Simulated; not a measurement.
# Ga_i (4-fold void) (+1) in a 54-atom cell of GaN (F-43m)

Aim: the structure, spin and electronic states of Ga_i (4-fold void) in GaN (F-43m) with charge +1. The model is a cell of 54 host atoms with 1 Ga put in.

Program: an electronic-structure code. Level of theory: plane-wave PAW DFT, r2SCAN and HSE06; relaxation and single points of a defect supercell at fixed charge in a uniform background. Results are calculated unless marked as measured.

### Step 1. The structure

The cell holds 55 atoms: 28 Ga and 27 N. Cell: a = 9.542 Å, b = 9.542 Å, c = 9.542 Å, α = 60.0°, β = 60.0°, γ = 60.0°. It derives from GaN (space group F-43m). Nearest the centre at fractional (0.167, 0.833, 0.833): Ga55 at 0.00 Å, N14 at 1.95 Å, N6 at 1.95 Å, N36 at 1.95 Å, N18 at 1.95 Å, Ga35 at 2.25 Å, Ga23 at 2.25 Å, Ga13 at 2.25 Å. The cell carries charge +1.

Coordinates:

```xyz
55
Lattice="0.0000 6.7473 6.7473 6.7473 0.0000 6.7473 6.7473 6.7473 0.0000" Properties=species:S:1:pos:R:3 pbc="T T T"
Ga    0.0000    0.0000    0.0000
N     1.1245    1.1245    1.1245
Ga    2.2491    2.2491    0.0000
N     3.3736    3.3736    1.1245
Ga    4.4982    4.4982    0.0000
N     5.6227    5.6227    1.1245
Ga    2.2491    0.0000    2.2491
N     3.3736    1.1245    3.3736
Ga    4.4981    2.2491    2.2491
N     5.6228    3.3736    3.3736
Ga    6.7473    4.4982    2.2491
N     7.8719    5.6227    3.3736
Ga    4.4982    0.0000    4.4982
N     5.6227    1.1245    5.6227
Ga    6.7473    2.2491    4.4982
N     7.8719    3.3736    5.6227
Ga    8.9964    4.4982    4.4982
N    10.1209    5.6227    5.6227
Ga    0.0000    2.2491    2.2491
N     1.1245    3.3736    3.3736
Ga    2.2491    4.4981    2.2491
N     3.3736    5.6228    3.3736
Ga    4.4982    6.7473    2.2491
N     5.6227    7.8719    3.3736
Ga    2.2491    2.2491    4.4981
N     3.3736    3.3736    5.6228
Ga    4.4981    4.4981    4.4981
N     5.6228    5.6228    5.6228
Ga    6.7473    6.7473    4.4981
N     7.8719    7.8719    5.6228
Ga    4.4982    2.2491    6.7473
N     5.6227    3.3736    7.8719
Ga    6.7473    4.4981    6.7473
N     7.8719    5.6228    7.8719
Ga    8.9964    6.7473    6.7473
N    10.1209    7.8719    7.8719
Ga    0.0000    4.4982    4.4982
N     1.1245    5.6227    5.6227
Ga    2.2491    6.7473    4.4982
N     3.3736    7.8719    5.6227
Ga    4.4982    8.9964    4.4982
N     5.6227   10.1209    5.6227
Ga    2.2491    4.4982    6.7473
N     3.3736    5.6227    7.8719
Ga    4.4981    6.7473    6.7473
N     5.6228    7.8719    7.8719
Ga    6.7473    8.9964    6.7473
N     7.8719   10.1209    7.8719
Ga    4.4982    4.4982    8.9964
N     5.6227    5.6227   10.1209
Ga    6.7473    6.7473    8.9964
N     7.8719    7.8719   10.1209
Ga    8.9964    8.9964    8.9964
N    10.1209   10.1209   10.1209
Ga   11.2454    6.7473    6.7473
```

The host's dielectric constants go in as inputs: 6.00 for the electrons alone, 10.56 with the ions, computed on the host (DFPT, PBEsol).

The cell's shortest repeat is 9.5 Å.

### Step 2. Relaxation, r2SCAN

Each atom starts 0.05 Å or so off its site in a random direction: a symmetric start keeps its symmetry, and would miss off-centre moves and Jahn–Teller distortions. Forces are taken on a 2×2×2 shifted mesh. The cell holds 1 electron fewer than the neutral one, with a uniform background that keeps it neutral on the whole.

The input, qp1.relax/input.yaml:

```yaml
crystal:
  lattice:
    - [0.0, 2.24909695, 2.24909695]
    - [2.24909695, 0.0, 2.24909695]
    - [2.24909695, 2.24909695, 0.0]
  atoms:
    - { symbol: Ga, position: [0.0, 0.0, 0.0] }
    - { symbol: "N", position: [0.25, 0.25, 0.25] }
  supercell: [3, 3, 3]
  defects:
    - { interstitial: { symbol: Ga, position: [0.166667, 0.833333, 0.833333] } }
total_charge: 1
basis:
  ecutwfc: 500
  xc_grid: 2
hamiltonian:
  xc: r2scan
  pseudopotentials: { kind: paw, paw: { folder: soft_1 } }
kpoints:
  mp_grid: { grid: [2, 2, 2], shift: [0.5, 0.5, 0.5] }
scf:
  occupations: { method: fixed }
  max_iter: 60
output:
  forces: true
  charged_corrections:
    epsilon: 6.0
    static_epsilon: 10.56
    defect_position: [0.166667, 0.833333, 0.833333]
relax:
  f_tol: 0.02
  max_steps: 60
  random_displacement: { amplitude: 0.05, seed: 770 }
checkpoint:
  write: "../qp1.relax.run"
  compress: false
  write_wavefunctions: true
  write_every: 100000
```

Run with:

```
> dft run input.yaml --threads 32 --pin off --max-ram 84787MiB --backend cuda --events-out ev --progress --plain --runs-dir out --max-vram 78GiB
```

Numbers of over 12 decimals in the logs are rounded to 6 here.

The program printed:

```text
[... repeated set-up lines and file paths are left out, and long positions are rounded to six places ...]
Engine: dft, aarch64-unknown-linux-gnu
Pseudopotentials: kind: paw
Pseudopotential: Ga, paw, valence charge 13, recommended cutoff 500 eV (meta_gga), soft_1/Ga.paw
Pseudopotential: N, paw, valence charge 5, recommended cutoff 500 eV (meta_gga), soft_1/N.paw
Functional definition: r2SCAN
  parameter k0 = 0.174
  parameter k1 = 0.065
  parameter a1 = 4.9479
  exchange = r2scan_x(k0 = k0, k1 = k1, a1 = a1)
  correlation = r2scan_c
[...]
Crystal: 55 atoms, lattice volume = 614.353 Å³
Basis set: ecut = 500 eV, 15593 PW (Γ), exchange–correlation on 144×144×144 points (8 copies of the dense FFT grid, shifted against one another)
Bands: 304, of which v1, the nominal top of the filled ones, is band 249 counted from 1 (248 counted from 0)
Symmetry: 1 space group operations
k-points: 4 of 8 (time reversal used)
Non-local potential: Ga, projectors of the file, l = 0: 2, l = 1: 2, l = 2: 3, l = 3: 1
Non-local potential: N, projectors of the file, l = 0: 2, l = 1: 2, l = 2: 1
PAW form: soft (Blöchl's): semilocal exchange-correlation on the pseudo side does not see the compensation charge
PAW frozen core: Ga, regenerated for the run's functional (the file was generated under x = pbe(κ = 0.804, μ = 0.219515), c = pbe(β = 0.066725))
PAW frozen core: N, regenerated for the run's functional (the file was generated under x = pbe(κ = 0.804, μ = 0.219515), c = pbe(β = 0.066725))
PAW one-centre angular grid: Ga, 590 points (default); XC on 160 Gauss nodes
PAW one-centre angular grid: N, 302 points (default); XC on 160 Gauss nodes
Initial density: superposition of atomic densities (chi_scale 0.1, normalization cell, long waves kept (reshape's long-wave potential 0.20 eV rms))
Initial wavefunctions: pseudopotential atomic-orbital guess
[...]
Functional: x = r2scan, c = r2scan; τ floored in thin density (d = 2e-4 eV/Å³)
SCF iter   1: F=—  HF=-116566.531508 eV  |Δ(HF+E_count)|=         —  Δρ=1.21e-1  dr2=7.01e1  dr2_τ=7.76e0  Hψ=3434
preconditioner: auto → Resta (q_TF=auto, 2.634 Å⁻¹)  ε∞=4.4  [insulator: Δε(μ)=1.253 eV  Ē_g=18.058 eV  n_scr=180 (ndim 8)  ℏωp=33.4 eV  f_vac=0.000  ε∞_Penn≈4.4]
SCF iter   2: F=—  HF=-116550.880616 eV  |Δ(HF+E_count)|=    1.57e1  Δρ=5.29e-2  dr2=1.01e1  dr2_τ=9.61e-1  Hψ=2353
[...]
SCF iter   9: F=-116551.411724 eV  HF=-116551.411727 eV  |Δ(HF+E_count)|=   1.17e-5  Δρ=2.48e-5  dr2=3.65e-6  dr2_τ=2.80e-7  Hψ=4203
SCF 1 converged in 9 iterations: F = -116551.411724 eV  dr2 = 3.65e-6
  greatest PAW one-centre occupation: 0.995 electrons in one spin orbital (limit 2), on the Ga atom at site 12 (counted from 0), in its partial waves of l = 2
relax step   1: F+E_penalty+E_count = -116551.41172360 eV  Δ(F+E_penalty+E_count) = +0.000e0 eV  max|allowed force component| = 6.119e0 eV/Å  Δτ_max = 0.0000 Å  (9 SCF iters, dr2 threshold 1.00e-5 eV, accepted)
[... the SCF cycles and remarks between the steps are left out from here to the last step ...]
relax step   2: F+E_penalty+E_count = -116554.42883266 eV  Δ(F+E_penalty+E_count) = -3.017e0 eV  max|allowed force component| = 2.673e0 eV/Å  Δτ_max = 0.1119 Å  (7 SCF iters, dr2 threshold 1.00e-4 eV, accepted)
relax step   3: F+E_penalty+E_count = -116555.27960277 eV  Δ(F+E_penalty+E_count) = -8.508e-1 eV  max|allowed force component| = 1.354e-1 eV/Å  Δτ_max = 0.1292 Å  (6 SCF iters, dr2 threshold 1.00e-4 eV, accepted)
relax step   4: F+E_penalty+E_count = -116555.28474365 eV  Δ(F+E_penalty+E_count) = -5.141e-3 eV  max|allowed force component| = 6.025e-2 eV/Å  Δτ_max = 0.0094 Å  (6 SCF iters, dr2 threshold 1.15e-6 eV, accepted)
relax step   5: F+E_penalty+E_count = -116555.28560419 eV  Δ(F+E_penalty+E_count) = -8.605e-4 eV  max|allowed force component| = 3.299e-2 eV/Å  Δτ_max = 0.0041 Å  (6 SCF iters, accepted)
[...]
SCF iter   1: F=—  HF=-116555.283758 eV  |Δ(HF+E_count)|=         —  Δρ=4.00e-4  dr2=7.69e-4  dr2_τ=1.41e-3  Hψ=2759
[...]
SCF iter   6: F=-116555.286019 eV  HF=-116555.286019 eV  |Δ(HF+E_count)|=   2.37e-8  Δρ=2.38e-6  dr2=3.61e-8  dr2_τ=4.60e-9  Hψ=4216
SCF 6 converged in 6 iterations: F = -116555.286019 eV  dr2 = 3.61e-8
relax step   6: F+E_penalty+E_count = -116555.28601922 eV  Δ(F+E_penalty+E_count) = -4.150e-4 eV  max|allowed force component| = 1.182e-2 eV/Å  Δτ_max = 0.0054 Å  (6 SCF iters, accepted)
[...]
NSCF: frozen V_eff on 4 k-points
the band table was solved once a step of the walk had ended and its energy, with any forces and stress, was formed, with the checks that follow a solve (5358 applications of the Hamiltonian). They found nothing against the state; [...]
[...]
iter 1 solved again at ethr=7.39e-12 eV; its pass at ethr=3.10e-3 eV (dr2=3.68e-8 eV) is discarded
SCF iter   1: F=—  HF=-116555.286019 eV  |Δ(HF+E_count)|=         —  Δρ=2.38e-6  dr2=3.61e-8  dr2_τ=4.60e-9  Hψ=4376
[...]
SCF iter   2: F=-116555.286019 eV  HF=-116555.286019 eV  |Δ(HF+E_count)|=  7.28e-10  Δρ=1.14e-6  dr2=6.96e-9  dr2_τ=8.04e-10  Hψ=3319
SCF 7 converged in 2 iterations: F = -116555.286019 eV  dr2 = 6.96e-9
[...]
NSCF: frozen V_eff on 4 k-points
the band table was solved once a step of the walk had ended and its energy, with any forces and stress, was formed, with the checks that follow a solve (4001 applications of the Hamiltonian). They found nothing against the state; [...]
SCF converged after 2 iterations
Free energy (F): -116555.286019 eV
Harris-Foulkes:  -116555.286019 eV  (|F-HF|=4.50e-9)
Internal energy: -116555.286019 eV  (E = F + TS)
E sigma→0 (E₀):  -116555.286019 eV
Fermi energy:    13.247658 eV
--- Per-component energies (eV) ---
  E_band       = -277.668175
  E_kinetic    = 6618.484249
  E_local      = -39083.604884  (includes V_loc(G=0)·N_el)
  E_nonlocal   = -1523.394506
  E_hartree    = 24977.852721
  E_xc         = -3187.691418
  E_vxc        = -3841.871143  (∫ρ·V_xc dr)
  E_paw        = -59815.779054  (= ΣΔE_a)
  E_vpaw       = -12612.595368  (= ΣTr[D̂ρ^β])
  E_aug_tail   = 0.000623  (compensation charges beyond the density's cutoff)
  E_vtau       = 209.607087  (kinetic-family band-sum trace: ∫τ·v_τ [+ j·A + Jᵃ·Aᵃ] dr)
  E_ewald      = -44522.069671
  E_core_change = -19.084079  (= ΣΔE_core)
  E_smearing   = -0.000000  (= −TS)
  E_closure    = -0.000000  (closes the sum)
  E_deformation_potential = 18.578410  (in the stress; not in F)
  Σ components = -116555.286019   (vs F -116555.286019, Δ=0.00e0)
--- Forces (eV/Å), atoms counted from 1 ---
  atom   1  Ga     0.00039091    -0.00230552     0.00292671
  atom   2  N      0.00199611    -0.00131480    -0.00112252
  [... 2 atoms left out ...]
  atom   5  Ga     0.00177968     0.00683832     0.00046948
  atom   6  N      0.00353874     0.00034517     0.00108624
  [... 49 more lines of this table ...]
  max |Σ_I F_I| component: 2.46e-3 eV/Å
--- Charged-cell corrections in eV (Makov–Payne, q = +1.000 e, ε = 10.560) ---
  F (periodic)     = -116555.286019  (uncorrected; the corrections below are reported, never added to it)
  E_corr1          = +0.231646  (monopole, q²α_M/2εL)
  F Makov-Payne    = -116555.054373  (F + E_corr1; no measured alignment; for a localised charge, not one spread in a band: unchecked)
  no potential alignment in this run, which stands beside a crystal: run the host's input off dft write-host-input, and read the two finished runs by dft place-levels (neither reads a slab, a wire or a sheet, whose cell leaves a vacuum)
--- Band table (eV) ---
  k-point 0: bands = ["-7.1790", "-6.7040", "-6.5990", "-6.5981", "-6.5334", "-6.3819", "-6.3221", "-6.3208", "-6.2407", "-6.2403", [... rest cut ...]
  k-point 1: bands = ["-7.0633", "-6.7677", "-6.6498", "-6.6148", "-6.5162", "-6.4651", "-6.3660", "-6.3569", "-6.2351", "-6.1913", [... rest cut ...]
--- Relaxed structure (6 steps of the walk, 6 accepted, 0 SCFs on fresh bases) ---
  F+E_penalty+E_count = -116555.28601922 eV   max|allowed force component| = 1.182e-2 eV/Å
  atoms:
    - { symbol: Ga, position: [-0.016061, 0.015406, 0.016852] }
    - { symbol: N, position: [0.084158, 0.085705, 0.086695] }
    [... 2 atoms left out ...]
    - { symbol: Ga, position: [-0.016098, 0.014531, 0.652005] }
    - { symbol: N, position: [0.082939, 0.084003, 0.750914] }
  [... 49 more lines of this table ...]
```

Run time: 7.8 s. Hardware: 1 × NVIDIA GB200 with 32 threads of Arm Neoverse V2, shared host; peak memory 2.3 GiB.

Relaxation path:

```csv
step,energy less that of the first step (eV),largest force component (eV/Å)
1,0.0000,6.1192
2,-3.0171,2.6726
3,-3.8679,0.1354
4,-3.8730,0.0602
5,-3.8739,0.0330
6,-3.8743,0.0118
```

The atoms that moved most (Å, from the sites as typed, ahead of the random displacement, the mean shift of all atoms taken out):

```csv
atom,dx,dy,dz,length
Ga1,0.213,0.004,0.001,0.213
Ga23,0.001,0.003,0.213,0.213
Ga31,0.004,0.213,0.003,0.213
Ga5,-0.006,-0.209,-0.005,0.209
Ga35,-0.209,-0.006,-0.004,0.209
Ga13,-0.004,-0.004,-0.208,0.208
Ga17,-0.031,-0.031,-0.031,0.054
N32,0.027,0.034,0.027,0.052
```

The largest force component ends at 0.0118 eV/Å, within the tolerance of 0.02 eV/Å. The energy fell by 3.87 eV, counted from the randomly displaced start.

Neighbours of Ga55 at the end:

```csv
atom,distance (Å)
N6,1.961
N36,1.962
N14,1.962
N18,1.970
Ga13,2.449
Ga35,2.453
Ga5,2.457
Ga31,2.463
Ga1,2.467
Ga23,2.470
```

### Step 3. Single point on the relaxed structure

This run also reports how far each state near the gap is spread.

The input, qp1.semi/input.yaml:

```yaml
crystal:
  checkpoint: "../qp1.relax.run"
  host: checkpoint
total_charge: 1
basis:
  ecutwfc: 500
  xc_grid: 2
hamiltonian:
  xc: r2scan
  pseudopotentials: { kind: paw, paw: { folder: soft_1 } }
kpoints:
  mp_grid: { grid: [2, 2, 2], shift: [0.5, 0.5, 0.5] }
scf:
  occupations: { method: fixed }
  max_iter: 60
output:
  forces: true
  charged_corrections:
    epsilon: 6.0
    static_epsilon: 10.56
    defect_position: [0.166667, 0.833333, 0.833333]
  eigenvalues: true
  eigenstates: { localisation: true }
checkpoint:
  read: "../qp1.relax.run"
  write: "../qp1.semi.run"
  compress: false
  write_wavefunctions: false
  write_every: 100000
```

The program printed:

```text
[...]
crystal.checkpoint: the structure is that of <dir>, a `relax` run, at its step 6: its result, under r2scan at a charge of 1 e; 55 atoms read, 0 with a starting moment; crystal.structure_sha256 for this input is
[...]
device memory: the entry about to start is reckoned to put 11.0 GiB on a device that reports 161.4 GiB free (of which the cap on the GPU budget leaves the run 78.0 GiB)
GPU FFT provider: cuFFT
GPU libraries: cuBLAS 13.8.1, cuFFT 12.4.0, cuSOLVER 12.3.2
GPU matrix products: emulated (plane waves: as basis.precision tells), large ones in fixed point in workspaces of 1.00 GiB
Crystal: 55 atoms, lattice volume = 614.353 Å³
Basis set: ecut = 500 eV, 15593 PW (Γ), exchange–correlation on 144×144×144 points (8 copies of the dense FFT grid, shifted against one another)
Bands: 304, of which v1, the nominal top of the filled ones, is band 249 counted from 1 (248 counted from 0)
Symmetry: 1 space group operations
[...]
k-points: 4 of 8 (time reversal used)
[...]
Stability of the state it starts from, as read at its close in the unpolarized treatment: not read negative (Ritz values of 1 − χ₀K, real part plus size of imaginary part, from 1.0 to 1.9, by its mixing steps under no symmetry)
[...]
GPU buffer pool allocated for 373248 grid points (all kernels)
GPU transforms: local potential and band sums: pruned to the plane-wave sphere, on 72×72×72
[...]
SCF iter   1: F=—  HF=-116555.286019 eV  |Δ(HF+E_count)|=         —  Δρ=1.14e-6  dr2=6.96e-9  dr2_τ=8.03e-10  Hψ=2995
[...]
SCF iter   2: F=-116555.286019 eV  HF=-116555.286019 eV  |Δ(HF+E_count)|=   3.48e-9  Δρ=7.29e-7  dr2=3.17e-9  dr2_τ=5.52e-11  Hψ=2453
SCF 1 converged in 2 iterations: F = -116555.286019 eV  dr2 = 3.17e-9
[...]
SCF converged after 2 iterations
Free energy (F): -116555.286019 eV
[...]
Internal energy: -116555.286019 eV  (E = F + TS)
E sigma→0 (E₀):  -116555.286019 eV
Fermi energy:    13.247658 eV
[...]
--- Forces (eV/Å), atoms counted from 1 ---
  atom   1  Ga     0.00038523    -0.00230247     0.00292219
  atom   2  N      0.00199626    -0.00131410    -0.00112192
  [... 2 atoms left out ...]
  atom   5  Ga     0.00177903     0.00684113     0.00046772
  atom   6  N      0.00354163     0.00034423     0.00108876
  [... 49 more lines of this table ...]
  max |Σ_I F_I| component: 2.47e-3 eV/Å
--- Charged-cell corrections in eV (Makov–Payne, q = +1.000 e, ε = 6.000 of the electrons, 10.560 with the ions) ---
[...]
E_corr1          = +0.407697  (monopole, q²α_M/2εL)
  F Makov-Payne    = n/a  (the rows are of the electrons' constant alone; dft place-levels tells what screens the charge)
[...]
--- Band table (eV) ---
[...]
```

The job ended after 2.8 s (1 × NVIDIA GB200 with 32 threads; peak memory 1.6 GiB).

[end of part 1 of 2]

[Logs are printed without paths, hosts, clocks, repeated set-up lines and the standing remarks that a program may print on its own settings, such as how far it seeks lower states.]

[Hosts, paths, dates, database ids (printed as entryN), source tags and the programs' standing remarks are cut or masked in the printed files.]

[A defect's name tells the site on which it was built; relaxed atoms can leave that site.]

[For some hosts the program warned that the k-mesh of the response run may be too coarse for force constants and the static dielectric constant; such warnings are not shown here.]
